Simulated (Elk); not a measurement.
**VN2: parallel, opposed and spinless runs**

A self-consistent run ends on one state, which hangs on the start. Several orders of VN2 are started in Elk and their energies compared.

Main program and level: Elk 11.2.3 (patched build); PBE with U = 3.20 eV on V d; all-electron APW+lo, Dirac cores, scalar-relativistic bands.

Report form: the programs' logs are mostly left out.

### 1. The structure

Symmetry: I4/mcm, No. 140, tetragonal system. The conventional cell has a = 4.301 Å, b = 4.301 Å, c = 4.983 Å, α = 90.00°, β = 90.00°, γ = 90.00°. V has 8 N at 2.13 Å nearest. Nearest to N lie 1 N at 1.40 Å and 4 V at 2.13 Å. Farther neighbours and most contacts between anions are not listed.

As a file:

```cif
data_structure
_symmetry_space_group_name_H-M 'P 1'
_symmetry_Int_Tables_number 1
_cell_length_a 3.9317
_cell_length_b 3.9317
_cell_length_c 3.9317
_cell_angle_alpha 113.673
_cell_angle_beta 113.673
_cell_angle_gamma 101.359
_cell_volume 46.10
loop_
_atom_site_label
_atom_site_type_symbol
_atom_site_fract_x
_atom_site_fract_y
_atom_site_fract_z
_atom_site_occupancy
V1 V 0.25000 0.25000 0.00000 1
V2 V 0.75000 0.75000 0.00000 1
N3 N 0.11510 0.61510 0.73020 1
N4 N 0.61510 0.88490 0.50000 1
N5 N 0.88490 0.38490 0.26980 1
N6 N 0.38490 0.11510 0.50000 1
```

The settings of this session are not all sound (see the inputs), so it shows what such settings give, not the properties of the crystal.

### 2. Run 1 (ferro ++)

The parallel start comes first: it fits the smallest cell, keeps the most symmetry and shows whether parallel moments form. A Hubbard term is added for the open shell, at a value in common use.

Moments are seeded by fields in the spheres (the last three columns under atoms), set against the wanted direction and reduced each loop.

elk.in reads:

```
tasks
  0

xctype
  20

rgkmax
  7.0

nempty
  8

swidth
  0.02

reducebf
  0.6

epsengy
  1e-05

maxscl
  100

lmaxi
  2

spincore
  .true.

spinpol
  .true.

sppath
  './'

avec
  -4.06432846254 4.06432846254 4.70796918059
  4.06432846254 -4.06432846254 4.70796918059
  4.06432846254 4.06432846254 -4.70796918059

atoms
  2
  'V.in'
  2
  0.2500000000 0.2500000000 0.0000000000   0.000000 0.000000 -0.150000
  0.7500000000 0.7500000000 0.0000000000   0.000000 0.000000 -0.150000
  'N.in'
  4
  0.1151000000 0.6151000000 0.7302000000   0.000000 0.000000 0.000000
  0.6151000000 0.8849000000 0.5000000000   0.000000 0.000000 0.000000
  0.8849000000 0.3849000000 0.2698000000   0.000000 0.000000 0.000000
  0.3849000000 0.1151000000 0.5000000000   0.000000 0.000000 0.000000

ngridk
  6 6 6

dft+u
  1 1
  1 2 0.117598 0.000000
```

Command:

```bash
> OMP_NUM_THREADS=4 elk
```

It took 10 min on 4 threads of Arm Neoverse V2, shared host; peak memory 0.45 GiB.

Spin moment in the muffin-tin sphere by atom:

| atom | spin moment in the muffin-tin sphere (μB) |
| --- | --- |
| V1 | -0.0002 |
| V2 | -0.0002 |
| N3 | 0.0000 |
| N4 | 0.0000 |
| N5 | 0.0000 |
| N6 | 0.0000 |

Numbers from this step:

```yaml
final_state: non-magnetic
```

No moment is left under the U: the shell may be closed, low-spin or itinerant here, or a magnetic state was missed.

After 70 cycles the seed has died away: no moment is left.

### 3. Start 2: antiferro +-

Reversing part of the moments tests the sign of the couplings between them.

Changes to elk.in since step 2:

```diff
@@ -46,3 +46,3 @@
   0.2500000000 0.2500000000 0.0000000000   0.000000 0.000000 -0.150000
-  0.7500000000 0.7500000000 0.0000000000   0.000000 0.000000 -0.150000
+  0.7500000000 0.7500000000 0.0000000000   0.000000 0.000000 0.150000
   'N.in'
```

Command:

```bash
> OMP_NUM_THREADS=4 elk
```

The job ended after 9.5 min (4 threads; peak memory 0.45 GiB; 34 min of CPU time).

Spin moment in the muffin-tin sphere by atom:

```csv
atom,spin moment in the muffin-tin sphere (μB)
V1,0.668
V2,-0.668
N3,0.000
N4,0.000
N5,0.000
N6,0.000
```

Numbers from this step:

* density of states at the Fermi level: 1.849 states/eV/cell
* moment between the spheres: 0 μB
* magnetization: 0 μB
* final state: antiferromagnetic

It lies 16.8 meV a seeded atom under the first start, and its largest moment is 0.668 μB against 2.0e-4 μB.

### 4. Order 3, typed as no spin polarisation

This run holds no moments, which gives a state to set the others against.

Changes to elk.in since step 3:

```diff
@@ -15,5 +15,2 @@
 
-reducebf
-  0.6
-
 epsengy
@@ -28,5 +25,2 @@
 spincore
-  .true.
-
-spinpol
   .true.
@@ -45,4 +39,4 @@
   2
-  0.2500000000 0.2500000000 0.0000000000   0.000000 0.000000 -0.150000
-  0.7500000000 0.7500000000 0.0000000000   0.000000 0.000000 0.150000
+  0.2500000000 0.2500000000 0.0000000000   0.000000 0.000000 0.000000
+  0.7500000000 0.7500000000 0.0000000000   0.000000 0.000000 0.000000
   'N.in'
```

Command:

```bash
> OMP_NUM_THREADS=4 elk
```

The job ended after 4.4 min (4 threads; peak memory 0.46 GiB; 15 min of CPU time).

The spin moment in the muffin-tin sphere vanishes on all atoms.

This step gave:

```yaml
final_state: non-magnetic
```

It ends in the same state without moments as the first start; the 0.030 meV between them is numerical noise.

### 5. Another try

An input with a fault is tried, to see how the program answers.

Changes to elk.in since step 2:

```diff
@@ -22,3 +22,3 @@
 maxscl
-  100
+  50
 
@@ -32,2 +32,8 @@
   .true.
+
+spinorb
+  .true.
+
+socscf
+  20.0
```

Command:

```bash
> OMP_NUM_THREADS=4 elk
```

It took 5 min on 4 threads; peak memory 0.47 GiB.

The run was cut off at its time limit.

The fault put into the input: spin-orbit coupling scaled twentyfold.

After 19 loops the RMS change of the potential stands at 6e-04 Ha, and it does not fall steadily.

socscf multiplies the coupling; it must be 1 for a real crystal.

### 6. The states side by side

These are free energies at a smearing of 0.544 eV, so its entropy term is in the differences. They are divided by the number of seeded atoms, so that cells of unlike size compare.

Orders:

| start | final state | typed order kept | energy over the lowest (meV a seeded atom) | largest sphere moment (μB) | net moment (μB a primitive cell) | DOS at the Fermi level (states/eV a primitive cell) | mesh matched | CPU time (s) |
| --- | --- | --- | --- | --- | --- | --- | --- | --- |
| ferro ++ | non-magnetic | no | 16.79 | 1.96e-4 | 3.34e-4 | 2.071 | yes | 2207 |
| antiferro +- | antiferromagnetic | yes | 0 | 0.6675 | 0 | 1.849 | yes | 2050 |
| no spin polarisation | non-magnetic | - | 16.82 | 0 | 0 | 2.071 | yes | 927.4 |

### 7. The lowest state with spin–orbit coupling

Orbital moments arise only with spin–orbit coupling, and measured moments hold them.

The run goes on from the saved lowest state, with the moments along the z axis of the cell.

Changes to elk.in since step 5:

```diff
@@ -1,3 +1,4 @@
 tasks
-  0
+  1
+  15
 
@@ -22,6 +23,6 @@
 maxscl
-  50
+  100
 
 lmaxi
-  2
+  3
 
@@ -36,4 +37,4 @@
 
-socscf
-  20.0
+cmagz
+  .true.
 
@@ -51,4 +52,4 @@
   2
-  0.2500000000 0.2500000000 0.0000000000   0.000000 0.000000 -0.150000
-  0.7500000000 0.7500000000 0.0000000000   0.000000 0.000000 -0.150000
+  0.2500000000 0.2500000000 0.0000000000   0.000000 0.000000 -0.000150
+  0.7500000000 0.7500000000 0.0000000000   0.000000 0.000000 0.000150
   'N.in'
```

Command:

```bash
> OMP_NUM_THREADS=4 elk
```

Elapsed: 23 min, on 4 threads; peak memory 0.53 GiB.

The run was cut off at its time limit.

It was cut off while still iterating. More time helps where the residual falls; where it has stalled, the mixing must change.

After 57 loops the RMS change of the potential stands at 2e-06 Ha, and it does not fall steadily.

### 8. What came out

| Quantity | Value |
| --- | --- |
| lowest state found | antiferromagnetic (typed antiferro +-) |
| largest site moment | 0.668 μB |
| next state | non-magnetic, 16.8 meV a seeded atom higher |
| run without spin seeds, over the lowest | 16.8 meV a seeded atom |

**Reading.** The lowest state found is antiferromagnetic, reached from the start antiferro +-, with moments up to 0.668 μB. Spin polarisation gains little. Under a U a spinless open shell is left with part-filled orbitals, which the U penalises, so its energy is no clean measure of what the moments gain. 1 start left the typed pattern (a sign turned or a seeded moment died), so such an energy belongs to the state reached, not the one typed. This is the lowest of 3 finished starts, no proof of the ground state. With a GGA and lmaxo under 10 this build's totals carry angular errors that reach some ten meV an atom in oxides, so smaller differences are in doubt. A linearisation energy was not found in some loops, which can move the energies. Under a U a part-filled d shell can order its orbitals; no such lower state was searched for, and the cell's symmetry can forbid it.

[Logs and program files are shortened in this print: banners, set-up blocks, solver, clock and traceback lines can be left out without a mark of their own.]

[Logs are printed without paths, hosts, clocks, repeated set-up lines and the standing remarks that a program may print on its own settings, such as how far it seeks lower states.]

[Hosts, paths, dates, database ids (printed as entryN), source tags and the programs' standing remarks are cut or masked in the printed files.]

[Where a cell is said to come from a database of computed structures, the database is the Materials Project.]
